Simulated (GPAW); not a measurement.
# Core-hole calculation of the P K edge in P on a Si site in SiOs

What would an atomic-resolution core-loss or X-ray measurement see at and around this defect? System: P on a Si site in SiOs.

Program: GPAW 26.7.0. Level of theory: X-ray absorption from dipole matrix elements to empty bands, plane-wave PAW PBE, without spin-orbit coupling. Results are calculated unless marked as measured.

### 1. Set-up

The cell holds 18 atoms: 9 Os, 1 P and 8 Si. Cell: a = 6.569 Å, b = 6.569 Å, c = 6.569 Å, α = 113.6°, β = 66.4°, γ = 113.6°. It derives from SiOs. P on a Si site, neutral, in a 18-site supercell of SiOs.

### 2. Relaxation

Bond lengths around the absorber set the edge shape, so the atoms are relaxed before any spectrum.

relax.py reads:

```python
import numpy as np
from ase import Atoms
from ase.parallel import parprint, paropen
from gpaw import GPAW, PW, FermiDirac, Mixer, MixerDif, setup_paths
from ase.optimize import BFGS

atoms = Atoms('Os9PSi8',
    cell=[[2.937789, 0, 5.875578],
     [-5.875578, 2.937789, 0],
     [0, -5.875578, 2.937789]],
    scaled_positions=[[0, 0, 0],
     [0.4444444, 0.2222222, 0.1111111],
     [0.3333333, 0.6666667, 0.3333333],
     [0.2222222, 0.1111111, 0.5555556],
     [0.8888889, 0.4444444, 0.2222222],
     [0.1111111, 0.5555556, 0.7777778],
     [0.7777778, 0.8888889, 0.4444444],
     [0.6666667, 0.3333333, 0.6666667],
     [0.5555556, 0.7777778, 0.8888889],
     [0.3888889, 0.9444444, 0.7222222],
     [0.8333333, 0.1666667, 0.8333333],
     [0.7222222, 0.6111111, 0.0555556],
     [0.6111111, 0.0555556, 0.2777778],
     [0.2777778, 0.3888889, 0.9444444],
     [0.5, 0.5, 0.5],
     [0.1666667, 0.8333333, 0.1666667],
     [0.0555556, 0.2777778, 0.3888889],
     [0.9444444, 0.7222222, 0.6111111]],
    magmoms=[0.0, 0.0, 0.0, 0.0, 0.0, 0.0, 0.0, 0.0, 0.0, 0.5, 0.0, 0.0, 0.0, 0.0, 0.0, 0.0, 0.0, 0.0],
    pbc=True)
atoms.calc = GPAW(legacy_gpaw=True, mode=PW(400, force_complex_dtype=True), xc='PBE', setups={},
    kpts={'size': (3, 3, 3), 'gamma': True}, occupations=FermiDirac(0.08),
    charge=0, mixer=MixerDif(0.05, 8, 50), maxiter=150,
    convergence={'density': 0.0001, 'eigenstates': 1e-6}, txt='relax.txt')
steps = []
opt = BFGS(atoms, logfile='-')
opt.attach(lambda: steps.append([atoms.get_potential_energy(), float(np.linalg.norm(atoms.get_forces(), axis=1).max())]))
done = opt.run(fmax=0.06, steps=35)
out = dict(done=bool(done), steps=steps, frac=atoms.get_scaled_positions().tolist())
import json
with paropen('out.json', 'w') as f:
    json.dump(out, f)
```

On the command line:

```console
OMP_NUM_THREADS=1 mpirun -n 4 gpaw python relax.py
```

Numbers of over 12 decimals in the logs are rounded to 6 here.

Output:

```text
Input parameters:
  convergence: {density: 0.0001,
                eigenstates: 1e-06}
  kpts: {gamma: True,
         size: (3, 3, 3)}
  maxiter: 150
  mixer: {backend: pulay,
          beta: 0.05,
          method: difference,
          nmaxold: 8,
          weight: 50}
  mode: {ecut: 400.0,
         force_complex_dtype: True,
         name: pw}
  occupations: {fixmagmom: False,
                name: fermi-dirac,
[...]
Fermi level: 14.70415

No gap
No difference between direct/indirect transitions

Forces in eV/Ang:
[...]
16 Si    0.01134   -0.01135    0.01135
 17 Si   -0.02301   -0.03790    0.01012
Step     Time          Energy          fmax
BFGS:    0 01:33:05     -153.589168        0.175495
BFGS:    1 01:33:24     -153.591774        0.152201
BFGS:    2 01:33:54     -153.598765        0.063533
BFGS:    3 01:34:10     -153.599240        0.045494
[key lines of the parts left out:]
Converged after 4 iterations.
Dipole moment: (-1.610150, 0.696272, 0.001982) |e|*Ang
Free energy:   -153.599240
```

Elapsed: 2.3 min, on 4 MPI ranks of Intel Xeon 6975P-C (Granite Rapids), shared host; peak memory 0.68 GiB; 9.2 min of CPU time.

In 3 steps the energy fell by 10 meV (energies extrapolated to zero smearing) and the largest force to 0.045 eV/Å. Atom 11 (Si; the text counts from 1, the script from 0) is among those that moved most, by 0.02 Å.

### 3. Ground state of the crystal

A plain self-consistent run shows whether there is a gap and which moments survive; both decide the set-up of the core-hole run.

scf.py reads:

```python
import numpy as np
from ase import Atoms
from ase.parallel import parprint, paropen
from gpaw import GPAW, PW, FermiDirac, Mixer, MixerDif, setup_paths
from gpaw.test import gen
setup_paths.insert(0, '.')
gen('P', name='nch1s', xcname='PBE', corehole=(1, 0, 0), write_xml=True)
from gpaw.mpi import world
world.barrier()

atoms = Atoms('Os9PSi8',
    cell=[[2.937789, 0, 5.875578],
     [-5.875578, 2.937789, 0],
     [0, -5.875578, 2.937789]],
    scaled_positions=[[0.0006074, 0.0003582, 0.9995857],
     [0.4448023, 0.2218076, 0.1105034],
     [0.3329749, 0.6670811, 0.3339406],
     [0.222142, 0.1111905, 0.5554761],
     [0.8888893, 0.444444, 0.2222219],
     [0.1115249, 0.5561633, 0.7781364],
     [0.7771707, 0.8885311, 0.4448584],
     [0.6662524, 0.3327258, 0.6663085],
     [0.5556359, 0.7776983, 0.8889692],
     [0.3888887, 0.9444445, 0.7222222],
     [0.8359755, 0.1685919, 0.8338112],
     [0.7221143, 0.6112191, 0.0554478],
     [0.6130365, 0.0560334, 0.2751357],
     [0.2773, 0.391531, 0.9463697],
     [0.5004778, 0.4973578, 0.4980747],
     [0.1647413, 0.8328556, 0.1693088],
     [0.0556635, 0.27767, 0.3889967],
     [0.9418022, 0.7202968, 0.6106334]],
    magmoms=[0.0, 0.0, 0.0, 0.0, 0.0, 0.0, 0.0, 0.0, 0.0, 0.5, 0.0, 0.0, 0.0, 0.0, 0.0, 0.0, 0.0, 0.0],
    pbc=True)
atoms.calc = calc = GPAW(legacy_gpaw=True, mode=PW(400, force_complex_dtype=True), xc='PBE', setups={9: 'nch1s'},
    kpts={'size': (3, 3, 3), 'gamma': True}, occupations=FermiDirac(0.05),
    charge=0, mixer=MixerDif(0.05, 8, 50), maxiter=150,
    convergence={'density': 0.0001, 'eigenstates': 1e-6}, txt='scf.txt')
energy = atoms.get_potential_energy() + calc.get_reference_energy()
ef = calc.get_fermi_level()
out = dict(energy=energy, fermi=ef, forces=atoms.get_forces().tolist(), magmoms=atoms.get_magnetic_moments().tolist())
parprint(f'all-electron energy {energy:.4f} eV, Fermi level {ef:.4f} eV')
ev = np.array([[calc.get_eigenvalues(k, s) for k in range(len(calc.get_ibz_k_points()))] for s in range(calc.get_number_of_spins())])
out['homo'], out['lumo'], out['counts'] = ev[ev < ef].max(), ev[ev > ef].min(), sorted(set((ev < ef).sum((0, 2)).tolist()))
out['filled'] = (ev[:, 0] < ef).sum(1).tolist()
import json
with paropen('out.json', 'w') as f:
    json.dump(out, f)
```

On the command line:

```console
OMP_NUM_THREADS=1 mpirun -n 4 gpaw python scf.py
```

Output:

```text
Input parameters:
  convergence: {density: 0.0001,
                eigenstates: 1e-06}
  kpts: {gamma: True,
         size: (3, 3, 3)}
  maxiter: 150
  mixer: {backend: pulay,
          beta: 0.05,
          method: difference,
          nmaxold: 8,
          weight: 50}
  mode: {ecut: 400.0,
         force_complex_dtype: True,
         name: pw}
  occupations: {fixmagmom: False,
                name: fermi-dirac,
                width: 0.05}
  setups: {9: nch1s}
  xc: PBE

Initialize ...

[... PAW data sets ...]

Reference energy: -4292709.281272  # eV

Spin-polarized calculation.
Initial magnetic moment: 0.500000

[... convergence settings ...]
Symmetries present (total): 1
  [... symmetry matrices ...]

27 k-points: 3 x 3 x 3 Monkhorst-Pack grid
14 k-points in the irreducible part of the Brillouin zone
       k-points in crystal coordinates                weights
   0:     0.00000000    0.00000000    0.00000000          1/27
   1:     0.00000000    0.00000000    0.33333333          2/27
   2:     0.00000000    0.33333333   -0.33333333          2/27
   3:     0.00000000    0.33333333    0.00000000          2/27
   4:     0.00000000    0.33333333    0.33333333          2/27
   5:     0.33333333   -0.33333333   -0.33333333          2/27
   6:     0.33333333   -0.33333333    0.00000000          2/27
   7:     0.33333333   -0.33333333    0.33333333          2/27
   8:     0.33333333    0.00000000   -0.33333333          2/27
   9:     0.33333333    0.00000000    0.00000000          2/27
          ...
  13:     0.33333333    0.33333333    0.33333333          2/27

Wave functions: Plane wave expansion
  Cutoff energy: 400.000 eV
  Number of coefficients (min, max): 4135, 4159
  Pulay-stress correction: 0.000000 eV/Ang^3 (de/decut=0.000000)
  Using FFTW library
  Wavefunction extrapolation:
    Improved wavefunction reuse through dual PAW basis

Occupation numbers: Fermi-Dirac:
  width: 0.0500  # eV

Eigensolver
   Davidson(niter=2)

Densities:
  Coarse grid: 32*32*32 grid
  Fine grid: 64*64*64 grid
  Total Charge: 0.000000

Density mixing:
  Method: difference
  Backend: pulay
  Linear mixing parameter: 0.05
  old densities: 8
  Width of damping distribution: 1.1
  Damping of long wavelength oscillations: 50

[... Hamiltonian set-up ...]
Number of atoms: 18
Number of atomic orbitals: 144
Number of bands in calculation: 103
Number of valence electrons: 163
Bands to converge: occupied

... initialized

Initializing position-dependent things.

Density initialized from atomic densities
Creating initial wave functions:
  103 bands from LCAO basis set

              Os Si  Os
                   Si Si
            Os      Os
          P      Si     Si
              Os     Os
            Si Si
            Os      Os
                 Si
                  Os

Atomic positions and initial magnetic moments

Positions:
   0 Os    -0.000320   -5.872091    2.940141    ( 0.0000,  0.0000,  0.0000)
   1 Os     0.003487    0.002353    2.938106    ( 0.0000,  0.0000,  0.0000)
   2 Os    -2.941277   -0.002351    2.937467    ( 0.0000,  0.0000,  0.0000)
   3 Os    -0.000702   -2.937089    2.937084    ( 0.0000,  0.0000,  0.0000)
   4 Os     0.000004    0.000001    5.875579    ( 0.0000,  0.0000,  0.0000)
   5 Os    -2.940144   -2.938111    2.941274    ( 0.0000,  0.0000,  0.0000)
   6 Os    -2.937470   -0.003483    5.873227    ( 0.0000,  0.0000,  0.0000)
[...]
15 Si    -4.409533    1.451967    1.465344    ( 0.0000,  0.0000,  0.0000)
  16 Si    -1.467944   -1.469845    1.469845    ( 0.0000,  0.0000,  0.0000)
  17 Si    -1.465344   -1.471744    7.327544    ( 0.0000,  0.0000,  0.0000)

Unit cell:
           periodic     x           y           z      points  spacing
  1. axis:    yes    2.937789    0.000000    5.875578    32     0.1803
  2. axis:    yes   -5.875578    2.937789    0.000000    32     0.1803
[...]
iter:  10  -153.570231c  -3.78  -2.81    +0.0000
iter:  11  -153.567862c  -3.68  -2.91    +0.0000
iter:  12  -153.567333c  -4.43  -3.05    +0.0000
iter:  13  -153.567016c  -4.75  -3.23    +0.0000
iter:  14  -153.566879c  -4.68  -3.39    +0.0000
iter:  15  -153.566766c  -5.26  -3.42    +0.0000
iter:  16  -153.566659c  -5.95  -3.62    +0.0000
iter:  17  -153.566714c  -5.75  -3.93    +0.0000
iter:  18  -153.566645c  -6.17c -3.86    +0.0000
iter:  19  -153.566647c  -7.08c -4.22c   +0.0000

Converged after 19 iterations.

Dipole moment: (-1.609773, 0.694984, 0.001778) |e|*Ang

Total magnetic moment: (0.000000, 0.000000, 0.000000)
Local magnetic moments:
   0 Os ( 0.000000,  0.000000, -0.000000)
   1 Os ( 0.000000,  0.000000, -0.000000)
   2 Os ( 0.000000,  0.000000, -0.000000)
   3 Os ( 0.000000,  0.000000, -0.000000)
   4 Os ( 0.000000,  0.000000,  0.000000)
   5 Os ( 0.000000,  0.000000, -0.000000)
   6 Os ( 0.000000,  0.000000, -0.000000)
   7 Os ( 0.000000,  0.000000, -0.000000)
   8 Os ( 0.000000,  0.000000, -0.000000)
   9 P  ( 0.000000,  0.000000,  0.000000)
  10 Si ( 0.000000,  0.000000,  0.000000)
  11 Si ( 0.000000,  0.000000,  0.000000)
  12 Si ( 0.000000,  0.000000,  0.000000)
  13 Si ( 0.000000,  0.000000,  0.000000)
  14 Si ( 0.000000,  0.000000,  0.000000)
  15 Si ( 0.000000,  0.000000,  0.000000)
  16 Si ( 0.000000,  0.000000,  0.000000)
  17 Si ( 0.000000,  0.000000,  0.000000)

Energy contributions relative to reference atoms: (reference = -4292709.281272)

Kinetic:       +135.589506
Potential:     -106.077717
External:        +0.000000
XC:            -180.617334
Entropy (-ST):   -0.027052
Local:           -2.447576
SIC:             +0.000000
--------------------------
Free energy:   -153.580173
Extrapolated:  -153.566647

Spin contamination: 0.000001 electrons
Showing only first 2 kpts
                      Up                     Down
 Kpt  Band  Eigenvalues  Occupancy  Eigenvalues  Occupancy
  0    79     13.86461    1.00000     13.86461    1.00000
  0    80     13.86503    1.00000     13.86503    1.00000
  0    81     14.34464    0.99953     14.34464    0.99953
  0    82     14.84046    0.09429     14.84046    0.09429

  1    79     13.94302    1.00000     13.94302    1.00000
  1    80     14.07973    1.00000     14.07973    1.00000
  1    81     14.24466    0.99994     14.24466    0.99994
  1    82     15.39615    0.00000     15.39615    0.00000

Fermi level: 14.72734

No gap
No difference between direct/indirect transitions

Forces in eV/Ang:
  0 Os   -0.00047    0.00696    0.03325
  1 Os    0.00699    0.03325    0.00052
  2 Os   -0.00700   -0.03329   -0.00048
  3 Os    0.00667   -0.00666    0.00668
  4 Os   -0.00003    0.00001   -0.00002
  5 Os   -0.03325   -0.00048    0.00700
  6 Os    0.00049   -0.00703   -0.03325
[...]
15 Si   -0.03678    0.00186    0.02201
 16 Si    0.01124   -0.01126    0.01125
 17 Si   -0.02201   -0.03677    0.00185
Scalar-relativistic atomic PBE calculation for P (Phosphorus, Z=15)
Core hole in 1s state (1s occupation: 2.0)
450 radial gridpoints.
|------------------------------------------------|
|------------------------------------------------|
[... the atom generator's iteration count ...]

Energy contributions:
-------------------------
Kinetic:     +342.906436
XC:           -22.991824
Potential:   -661.790396
-------------------------
Total:       -341.875784

state      eigenvalue         ekin         rmax
-----------------------------------------------
1s^2.0 :   -76.579645   106.980195        0.068
2s^2.0 :    -6.393391    15.726762        0.419
2p^6.0 :    -4.575064    14.823216        0.354
3s^2.0 :    -0.513310     2.126100        1.575
3p^3.0 :    -0.202354     1.433676        1.835
-----------------------------------------------
(units: Bohr and Hartree)

Generating PAW setup
Kinetic energy of the core from tauc = 335.182992
Cutoffs:
rc(s)=1.800
rc(p)=1.800
rc(d)=1.800
rc(vbar)=1.620
rc(comp)=1.800
rc(nct)=1.800

Kinetic energy of the core states: 334.353209
Charge: 0.0
Core electrons: 10.0
Valence electrons: 5.0
Pseudo-core charge: 0.177519
Shape function alpha=3.086
Pseudo-electron charge 5.446445
state    eigenvalue         norm
--------------------------------
3s(2) :    -0.513310     1.123125
*s    :     0.486690
3p(3) :    -0.202354     1.007558
*p    :     0.797646
*d    :     0.000000
--------------------------------

Diagonalizing with gridspacing h=0.050

state   all-electron     PAW
-------------------------------
3s:      -0.513310    -0.513614
3p:      -0.202354    -0.202609
*d:                    0.037583
*f:                    0.071811
-------------------------------
all-electron energy -4292862.8479 eV, Fermi level 14.7273 eV
```

The job ended after 76 s (4 MPI ranks; peak memory 0.65 GiB; 5.1 min of CPU time).

The mesh shows no gap, so the system is treated as a metal and the core electron is put at the Fermi level (neutral cell).

### 4. Cell without a hole, the energy reference

The photon energy needs a difference of total energies, so the cell and mesh of the coming hole run are first run without a hole.

Changes to scf.py since step 3:

```diff
@@ -35,3 +35,3 @@
 atoms.calc = calc = GPAW(legacy_gpaw=True, mode=PW(400, force_complex_dtype=True), xc='PBE', setups={9: 'nch1s'},
-    kpts={'size': (3, 3, 3), 'gamma': True}, occupations=FermiDirac(0.05),
+    kpts={'size': (3, 3, 3), 'gamma': True}, occupations=FermiDirac(0.1),
     charge=0, mixer=MixerDif(0.05, 8, 50), maxiter=150,
```

Output:

```text
Input parameters:
  convergence: {density: 0.0001,
                eigenstates: 1e-06}
  kpts: {gamma: True,
         size: (3, 3, 3)}
  maxiter: 150
  mixer: {backend: pulay,
          beta: 0.05,
          method: difference,
          nmaxold: 8,
          weight: 50}
  mode: {ecut: 400.0,
         force_complex_dtype: True,
         name: pw}
  occupations: {fixmagmom: False,
                name: fermi-dirac,
[...]
3s(2) :    -0.513310     1.123125
*s    :     0.486690
3p(3) :    -0.202354     1.007558
*p    :     0.797646
*d    :     0.000000
--------------------------------

Diagonalizing with gridspacing h=0.050

state   all-electron     PAW
-------------------------------
3s:      -0.513310    -0.513614
3p:      -0.202354    -0.202609
*d:                    0.037583
*f:                    0.071811
-------------------------------
all-electron energy -4292862.8525 eV, Fermi level 14.6864 eV
[key lines of the parts left out:]
Converged after 18 iterations.
Dipole moment: (-1.609944, 0.694518, 0.003325) |e|*Ang
Free energy:   -153.614726
Fermi level: 14.68644
```

Elapsed: 73 s, on 4 MPI ranks; peak memory 0.65 GiB; 4.9 min of CPU time.

Reference energy: -4292862.853 eV with the cores included.

[end of part 1 of 3]

[Banner, clock and machine lines of the logs are left out without a mark of their own.]

[Logs are printed without paths, hosts, clocks, repeated set-up lines and the standing remarks that a program may print on its own settings, such as how far it seeks lower states.]

[Hosts, paths, dates, database ids (printed as entryN), source tags and the programs' standing remarks are cut or masked in the printed files.]

[Lists of maxima count a maximum above −3 eV only where it reaches 4 % of the highest in the window and stands out from its surroundings by 2 % of it (1.5 % where it reaches 55 %); shoulders and weaker maxima are passed over, and of the rest the first, up to two pre-edge ones and the few strongest are named.]
